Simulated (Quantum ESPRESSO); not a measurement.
# TiTe2 (P-3m1): phonons by level of theory, part 3 of 4

Aim: how far do the phonons of TiTe2 (P-3m1) hang on the functional and the potentials?

Quantum ESPRESSO 7.5; DFT LDA, scalar-relativistic, plane waves, GBRV ultrasoft pseudopotentials.

So far. Step 5 (Linear response at Γ): The acoustic modes at Γ come out as far as 5.4 cm⁻¹ from zero, where they should vanish, a small numerical error. Step 6 (Modes with the sum rule): The rule moves no optical mode by more than 0.1 cm⁻¹.

## 9. Zone-centre response, PBE, GBRV ultrasoft

Level of this step: DFT PBE, scalar-relativistic, plane waves, GBRV ultrasoft pseudopotentials (Quantum ESPRESSO).

It starts from a fresh copy of the ground state of step 8.

Input file ph.in:

```
phonons
 &inputph
    prefix='x',
    outdir='./tmp',
    fildyn='g.dyn',
    tr2_ph=1.0d-18,
    alpha_mix(1)=0.4,
    nmix_ph=8,
 /
0.000000000000 0.000000000000 0.000000000000
```

The run is started by

```sh
OMP_NUM_THREADS=1 mpirun -n 4 ph.x -nk 4 -in ph.in > ph.out
```

Log:

```text
[banners, grids, parts of the stress and lines that vanish by symmetry left out]
[banner, memory and clock lines left out]
Program PHONON v.7.5

[...]
Exchange-correlation= PBE
                           (   1   4   3   4   0   0   0)
[...]
kinetic-energy cut-off    =      40.0000  Ry
     charge density cut-off    =     240.0000  Ry
     convergence threshold     =      1.0E-18
[...]
Exchange-correlation= PBE
                           (   1   4   3   4   0   0   0)
[...]
q = (   0.0000000   0.0000000   0.0000000 )
     13 Sym.Ops. (with q -> -q+G )
     G cutoff =  311.0746  (  35445 G-vectors)     FFT grid: ( 36, 36, 64)
     G cutoff =  207.3831  (  19257 G-vectors)  smooth grid: ( 30, 30, 54)
     number of k points=    43  Marzari-Vanderbilt smearing, width (Ry)=  0.0200
[...]
Mode symmetry, D_3d (-3m)  point group:
[...]
Representation #   1 mode #   1
[...]
End of self-consistent calculation
[...]
Convergence has been achieved
     Representation #   6 modes #   8   9
[...]
End of self-consistent calculation
     Convergence has been achieved
[...]
q = (    0.000000000   0.000000000   0.000000000 )
[...]
freq (    1) =      -0.122161 [THz] =      -4.074856 [cm-1]
     freq (    2) =       0.079291 [THz] =       2.644873 [cm-1]
     freq (    3) =       0.079291 [THz] =       2.644873 [cm-1]
     freq (    4) =       2.879089 [THz] =      96.036077 [cm-1]
     freq (    5) =       2.879089 [THz] =      96.036077 [cm-1]
     freq (    6) =       4.122679 [THz] =     137.517773 [cm-1]
     freq (    7) =       4.968586 [THz] =     165.734181 [cm-1]
     freq (    8) =       4.968586 [THz] =     165.734181 [cm-1]
     freq (    9) =       7.907902 [THz] =     263.779221 [cm-1]
[...]
Mode symmetry, D_3d (-3m)  point group:
     freq (   1-   1) =         -4.1  [cm-1]   --> A_2u L_2'       I
     freq (   2-   3) =          2.6  [cm-1]   --> E_u  L_3'       I
     freq (   4-   5) =         96.0  [cm-1]   --> E_g  L_3        R
     freq (   6-   6) =        137.5  [cm-1]   --> A_1g L_1        R
     freq (   7-   8) =        165.7  [cm-1]   --> E_u  L_3'       I
     freq (   9-   9) =        263.8  [cm-1]   --> A_2u L_2'       I
```

Elapsed: 5.1 min, on 4 MPI ranks of Arm Neoverse V1, shared host.

Read from the output:

| Item | Value |
| --- | --- |
| largest acoustic frequency at the zone centre before the sum rule | -4.07 cm⁻¹ |
| highest optical zone-centre mode (no LO-TO term) | 263.8 cm⁻¹ |
| lowest optical zone-centre mode | 96.04 cm⁻¹ |

The acoustic modes at Γ come out as far as 4.1 cm⁻¹ from zero, where they should vanish, a small numerical error.

## 10. Zone-centre analysis, PBE, GBRV ultrasoft

Input file dynmat.in:

```
 &input
    fildyn='g.dyn',
    asr='crystal',
    fileig='dynmat.eig',
 /
```

The run is started by

```sh
dynmat.x -in dynmat.in > dynmat.out
```

Log:

```text
[banners, grids, parts of the stress and lines that vanish by symmetry left out]
[banner, memory and clock lines left out]
Program DYNMAT v.7.5

     Reading Dynamical Matrix from file g.dyn
     ...Force constants read
     ...epsilon and Z* not read (not found on file)
     Acoustic Sum Rule: || Z*(ASR) - Z*(orig)|| =    0.000000E+00
     Acoustic Sum Rule: ||dyn(ASR) - dyn(orig)||=    3.225606E-04
     A direction for q was not specified:TO-LO splitting will be absent

     Polarizability (A^3 units)
     multiply by 1.000000 for Clausius-Mossotti correction
         0.000000    0.000000    0.000000
         0.000000    0.000000    0.000000
         0.000000    0.000000    0.000000

     IR activities are in (D/A)^2/amu units

# mode   [cm-1]    [THz]      IR
    1     -0.00   -0.0000    0.0000
    2     -0.00   -0.0000    0.0000
[...]
8    165.69    4.9673    0.0000
    9    263.84    7.9097    0.0000

[end of the log left out, with the tail of the file of modes that dynmat.x writes under the same name]
```

Wall time 0.5 s (1 thread).

Unit eigenvectors of the mass-weighted matrix after the sum rule; no LO-TO term. The modes at Γ (shares of kinetic energy by element, %):

```csv
mode,frequency (cm⁻¹),symmetry,Ti %,Te %
1,0.0,acoustic,16,84
2,0.0,acoustic,16,84
3,0.0,acoustic,16,84
4,96.0,Eg,0,100
5,96.0,Eg,0,100
6,137.5,A1g,0,100
7,165.7,Eu,84,16
8,165.7,Eu,84,16
9,263.8,A2u,84,16
```

With PBE and GBRV ultrasoft the highest optical mode lies at 264 cm⁻¹, -9.2 % from the first level, in a cell 13.0 % larger.

## 11. A frozen mode, PBE, GBRV ultrasoft

The atoms are moved along one mode, by 0.015 Å at most in any Cartesian component, and the restoring forces give its frequency without the response code: a check of the response kernel of this functional.

Input file frozen.in:

```
 &control
    calculation='scf',
    prefix='x',
    outdir='./tmp',
    pseudo_dir='./pseudo',
    tprnfor=.true.,
 /
 &system
    ibrav=0,
    nat=3,
    ntyp=2,
    ecutwfc=40.0,
    ecutrho=240.0,
    occupations='smearing',
    smearing='mv',
    degauss=0.02,
 /
 &electrons
    conv_thr=1.0d-11,
    mixing_beta=0.7,
    electron_maxstep=100,
 /
ATOMIC_SPECIES
 Ti     47.8670  Ti.upf
 Te    127.6000  Te.upf
CELL_PARAMETERS angstrom
     3.785364078    0.000000000    0.000000000
    -1.892682039    3.278221455    0.000000000
     0.000000000    0.000000000    6.740251424
ATOMIC_POSITIONS crystal
 Ti     0.000000000   0.000000000   0.002225436
 Te     0.666666667   0.333333333   0.254688747
 Te     0.333333333   0.666666667   0.744476437
K_POINTS automatic
 9 9 4 0 0 0
```

The run is started by

```sh
OMP_NUM_THREADS=1 mpirun -n 4 pw.x -nk 4 -in frozen.in > frozen.out
```

Log:

```text
[banners, grids, parts of the stress and lines that vanish by symmetry left out]
[banner, memory and clock lines left out]
Program PWSCF v.7.5

     Message from routine setup:
     using ibrav=0 with symmetry is DISCOURAGED, use correct ibrav instead

     G-vector sticks info

     bravais-lattice index     =            0
     lattice parameter (alat)  =       7.1533  a.u.
     unit-cell volume          =     564.4411 (a.u.)^3
     number of atoms/cell      =            3
     number of atomic types    =            2
     number of electrons       =        24.00
     number of Kohn-Sham states=           16
     kinetic-energy cutoff     =      40.0000  Ry
     charge density cutoff     =     240.0000  Ry
     scf convergence threshold =      1.0E-11
     mixing beta               =       0.7000
     number of iterations used =            8  plain     mixing
     Exchange-correlation= SLA  PW   PBE  PBE
                           (   1   4   3   4   0   0   0)

     celldm(1)=   7.153301  celldm(2)=   0.000000  celldm(3)=   0.000000
     celldm(4)=   0.000000  celldm(5)=   0.000000  celldm(6)=   0.000000

     crystal axes: (cart. coord. in units of alat)
               a(1) = (   1.000000   0.000000   0.000000 )
               a(2) = (  -0.500000   0.866025   0.000000 )
               a(3) = (   0.000000   0.000000   1.780608 )

     reciprocal axes: (cart. coord. in units 2 pi/alat)
               b(1) = (  1.000000  0.577350 -0.000000 )
               b(2) = (  0.000000  1.154701  0.000000 )
               b(3) = (  0.000000 -0.000000  0.561606 )

     PseudoPot. # 1 for Ti read from file:
     ./pseudo/Ti.upf
     Pseudo is Ultrasoft + core correction, Zval = 12.0
     Using radial grid of  851 points,  6 beta functions with:
                l(1) =   0
                l(2) =   0
                l(3) =   1
                l(4) =   1
                l(5) =   2
                l(6) =   2
     Q(r) pseudized with  6 coefficients,  rinner =    1.000   1.000   1.000
                                                       1.000   1.000

     PseudoPot. # 2 for Te read from file:
     ./pseudo/Te.upf
     Pseudo is Ultrasoft + core correction, Zval =  6.0
     Using radial grid of  891 points,  5 beta functions with:
                l(1) =   0
                l(2) =   0
                l(3) =   1
                l(4) =   1
                l(5) =   2
     Q(r) pseudized with  6 coefficients,  rinner =    1.800   1.800   1.800
                                                       1.800   1.800

     atomic species   valence    mass     pseudopotential
     Ti               12.00    47.86700     Ti( 1.00)
     Te                6.00   127.60000     Te( 1.00)

      6 Sym. Ops. (no inversion) found

   Cartesian axes

     site n.     atom                  positions (alat units)
         1        Ti     tau(   1) = (   0.0000000   0.0000000   0.0039626  )
         2        Te     tau(   2) = (   0.5000000   0.2886751   0.4535009  )
         3        Te     tau(   3) = (  -0.0000000   0.5773503   1.3256211  )

     number of k points=    43  Marzari-Vanderbilt smearing, width (Ry)=  0.0200
                       cart. coord. in units 2pi/alat
        k(    1) = (   0.0000000   0.0000000   0.0000000), wk =   0.0061728
        k(    2) = (   0.0000000   0.0000000   0.1404014), wk =   0.0123457
        k(    3) = (   0.0000000   0.0000000  -0.2808029), wk =   0.0061728
        [... further k-points left out ...]

     Dense  grid:    35445 G-vectors     FFT dimensions: (  36,  36,  64)

     Smooth grid:    19257 G-vectors     FFT dimensions: (  30,  30,  54)

     Check: negative core charge=   -0.000001

     Initial potential from superposition of free atoms

     starting charge      22.9995, renormalised to      24.0000

     negative rho (up, down):  1.545E-03 0.000E+00
     Starting wfcs are   18 randomized atomic wfcs

     per-process dynamical memory:    38.6 Mb

     Self-consistent Calculation

     iteration #  1     ecut=    40.00 Ry     beta= 0.70
     Davidson diagonalization with overlap
     ethr =  1.00E-02,  avg # of iterations =  2.0

     negative rho (up, down):  9.742E-04 0.000E+00

     total energy              =    -171.85659622 Ry
     estimated scf accuracy    <       0.80605236 Ry

     iteration #  2     ecut=    40.00 Ry     beta= 0.70
     Davidson diagonalization with overlap
     ethr =  3.36E-03,  avg # of iterations =  5.0

     negative rho (up, down):  1.166E-03 0.000E+00

     total energy              =    -171.84057926 Ry
     estimated scf accuracy    <       6.34457578 Ry

     iteration #  3     ecut=    40.00 Ry     beta= 0.70
     Davidson diagonalization with overlap
     ethr =  3.36E-03,  avg # of iterations =  5.3

     negative rho (up, down):  1.191E-03 0.000E+00

     total energy              =    -172.39660677 Ry
     estimated scf accuracy    <       0.22545775 Ry

     iteration #  4     ecut=    40.00 Ry     beta= 0.70
     Davidson diagonalization with overlap
     ethr =  9.39E-04,  avg # of iterations =  3.1

     negative rho (up, down):  1.201E-03 0.000E+00

     total energy              =    -172.38861438 Ry
     estimated scf accuracy    <       0.08490902 Ry

     iteration #  5     ecut=    40.00 Ry     beta= 0.70
     Davidson diagonalization with overlap
     ethr =  3.54E-04,  avg # of iterations =  3.9

     negative rho (up, down):  1.154E-03 0.000E+00

     total energy              =    -172.40196758 Ry
     estimated scf accuracy    <       0.00682704 Ry

     iteration #  6     ecut=    40.00 Ry     beta= 0.70
     Davidson diagonalization with overlap
     ethr =  2.84E-05,  avg # of iterations =  4.3

     negative rho (up, down):  1.161E-03 0.000E+00

     total energy              =    -172.40387657 Ry
     estimated scf accuracy    <       0.00294797 Ry

     iteration #  7     ecut=    40.00 Ry     beta= 0.70
     Davidson diagonalization with overlap
     ethr =  1.23E-05,  avg # of iterations =  2.0

     negative rho (up, down):  1.164E-03 0.000E+00

     total energy              =    -172.40411064 Ry
     estimated scf accuracy    <       0.00013001 Ry

     iteration #  8     ecut=    40.00 Ry     beta= 0.70
     Davidson diagonalization with overlap
     ethr =  5.42E-07,  avg # of iterations =  4.9

     negative rho (up, down):  1.165E-03 0.000E+00

     total energy              =    -172.40417061 Ry
     estimated scf accuracy    <       0.00002039 Ry

     iteration #  9     ecut=    40.00 Ry     beta= 0.70
     Davidson diagonalization with overlap
     ethr =  8.50E-08,  avg # of iterations =  1.9

     negative rho (up, down):  1.165E-03 0.000E+00

     total energy              =    -172.40417253 Ry
     estimated scf accuracy    <       0.00000182 Ry

     iteration # 10     ecut=    40.00 Ry     beta= 0.70
     Davidson diagonalization with overlap
     ethr =  7.57E-09,  avg # of iterations =  3.5

     negative rho (up, down):  1.165E-03 0.000E+00

     total energy              =    -172.40417272 Ry
     estimated scf accuracy    <       0.00000119 Ry

     iteration # 11     ecut=    40.00 Ry     beta= 0.70
     Davidson diagonalization with overlap
     ethr =  4.98E-09,  avg # of iterations =  1.8

     negative rho (up, down):  1.165E-03 0.000E+00

     total energy              =    -172.40417278 Ry
     estimated scf accuracy    <       0.00000014 Ry

     iteration # 12     ecut=    40.00 Ry     beta= 0.70
     Davidson diagonalization with overlap
     ethr =  5.94E-10,  avg # of iterations =  3.8

     negative rho (up, down):  1.165E-03 0.000E+00

     total energy              =    -172.40417282 Ry
     estimated scf accuracy    <       0.00000002 Ry

     iteration # 13     ecut=    40.00 Ry     beta= 0.70
     Davidson diagonalization with overlap
     ethr =  7.91E-11,  avg # of iterations =  2.7

     negative rho (up, down):  1.165E-03 0.000E+00

     total energy              =    -172.40417283 Ry
     estimated scf accuracy    <          3.7E-09 Ry

     iteration # 14     ecut=    40.00 Ry     beta= 0.70
     Davidson diagonalization with overlap
     ethr =  1.56E-11,  avg # of iterations =  2.8

     negative rho (up, down):  1.165E-03 0.000E+00

     total energy              =    -172.40417283 Ry
     estimated scf accuracy    <          4.1E-10 Ry

     iteration # 15     ecut=    40.00 Ry     beta= 0.70
     Davidson diagonalization with overlap
     ethr =  1.69E-12,  avg # of iterations =  3.8

     negative rho (up, down):  1.165E-03 0.000E+00

     total energy              =    -172.40417283 Ry
     estimated scf accuracy    <          1.4E-11 Ry

     iteration # 16     ecut=    40.00 Ry     beta= 0.70
     Davidson diagonalization with overlap
     ethr =  1.00E-13,  avg # of iterations =  3.6

     negative rho (up, down):  1.165E-03 0.000E+00

     End of self-consistent calculation

          k = 0.0000 0.0000 0.0000 (  2383 PWs)   bands (ev):

   -50.0818 -26.3307 -26.3307 -26.2928  -4.7941  -3.5125   2.4414   5.8262
     5.8262   7.6381   7.8004   7.8433   7.8433   8.4939   8.4939  10.5358

          k = 0.0000 0.0000 0.1404 (  2396 PWs)   bands (ev):

   -50.0818 -26.3307 -26.3307 -26.2928  -4.6669  -3.7312   2.9774   5.8462
     5.8462   6.2946   7.8386   7.8386   8.2825   8.3868   8.3868  10.6941

     [... levels at further k-points left out ...]

     the Fermi energy is     7.4524 ev

!    total energy              =    -172.40417283 Ry
     estimated scf accuracy    <          3.7E-12 Ry
     smearing contrib. (-TS)   =      -0.00054152 Ry
     internal energy E=F+TS    =    -172.40363131 Ry

     The total energy is F=E-TS. E is the sum of the following terms:
     one-electron contribution =     -86.94523678 Ry
     hartree contribution      =      50.87113453 Ry
     xc contribution           =     -46.93924207 Ry
     ewald contribution        =     -89.39028700 Ry

     convergence has been achieved in  16 iterations

     negative rho (up, down):  1.165E-03 0.000E+00

     Forces acting on atoms (cartesian axes, Ry/au):

     atom    1 type  1   force =     0.00000000    0.00000000   -0.00714569
     atom    2 type  2   force =     0.00000000    0.00000000    0.00360205
     atom    3 type  2   force =     0.00000000    0.00000000    0.00354364

     Total force =     0.008752     Total SCF correction =     0.000003

     XML data file, charge density, pseudopotentials, collected wavefunctions
```

Elapsed: 15 s, on 4 MPI ranks.

This step gave:

```
frequency from the forces      : 263.8 cm⁻¹
frequency from linear response : 263.8 cm⁻¹
```

The forces give 263.8 cm⁻¹ against 263.8 cm⁻¹ from linear response after the sum rule.

## 12. A frozen mode, PBE, GBRV ultrasoft

The atoms are moved along one mode, by 0.015 Å at most in any Cartesian component, and the restoring forces give its frequency without the response code: a check of the response kernel of this functional.

Edit frozen.in of step 11 so:

```diff
@@ -30,5 +30,5 @@
 ATOMIC_POSITIONS crystal
- Ti     0.000000000   0.000000000   0.002225436
- Te     0.666666667   0.333333333   0.254688747
- Te     0.333333333   0.666666667   0.744476437
+ Ti     0.000000000   0.000000000   0.000000000
+ Te     0.666394793   0.337908985   0.255106155
+ Te     0.333605207   0.662091015   0.744893845
 K_POINTS automatic
```

Log:

```text
[banners, grids, parts of the stress and lines that vanish by symmetry left out]
[banner, memory and clock lines left out]
Program PWSCF v.7.5

[...]
kinetic-energy cutoff     =      40.0000  Ry
     charge density cutoff     =     240.0000  Ry
     scf convergence threshold =      1.0E-11
[...]
Exchange-correlation= SLA  PW   PBE  PBE
                           (   1   4   3   4   0   0   0)
[...]
2 Sym. Ops., with inversion, found
[...]
number of k points=   163  Marzari-Vanderbilt smearing, width (Ry)=  0.0200
[...]
End of self-consistent calculation
[...]
the Fermi energy is     7.4525 ev
!    total energy              =    -172.40419178 Ry
[...]
convergence has been achieved in  15 iterations
[...]
atom    1 type  1   force =     0.00000000    0.00000000    0.00000000
     atom    2 type  2   force =     0.00159402   -0.00254170    0.00006721
     atom    3 type  2   force =    -0.00159402    0.00254170   -0.00006721
     Total force =     0.004244     Total SCF correction =     0.000000

     XML data file, charge density, pseudopotentials, collected wavefunctions
```

Run time: 45 s. Hardware: 4 MPI ranks.

Numbers from this step:

- frequency from the forces: 95.9 cm⁻¹
- frequency from linear response: 96 cm⁻¹

The forces give 95.9 cm⁻¹ against 96.0 cm⁻¹ from linear response after the sum rule.

[end of part 3 of 4]

[Host names and launcher messages were left out of these logs when they were recorded.]

[Logs are printed without paths, hosts, clocks, repeated set-up lines and the standing remarks that a program may print on its own settings, such as how far it seeks lower states.]

[Hosts, paths, dates, database ids (printed as entryN), source tags and the programs' standing remarks are cut or masked in the printed files.]
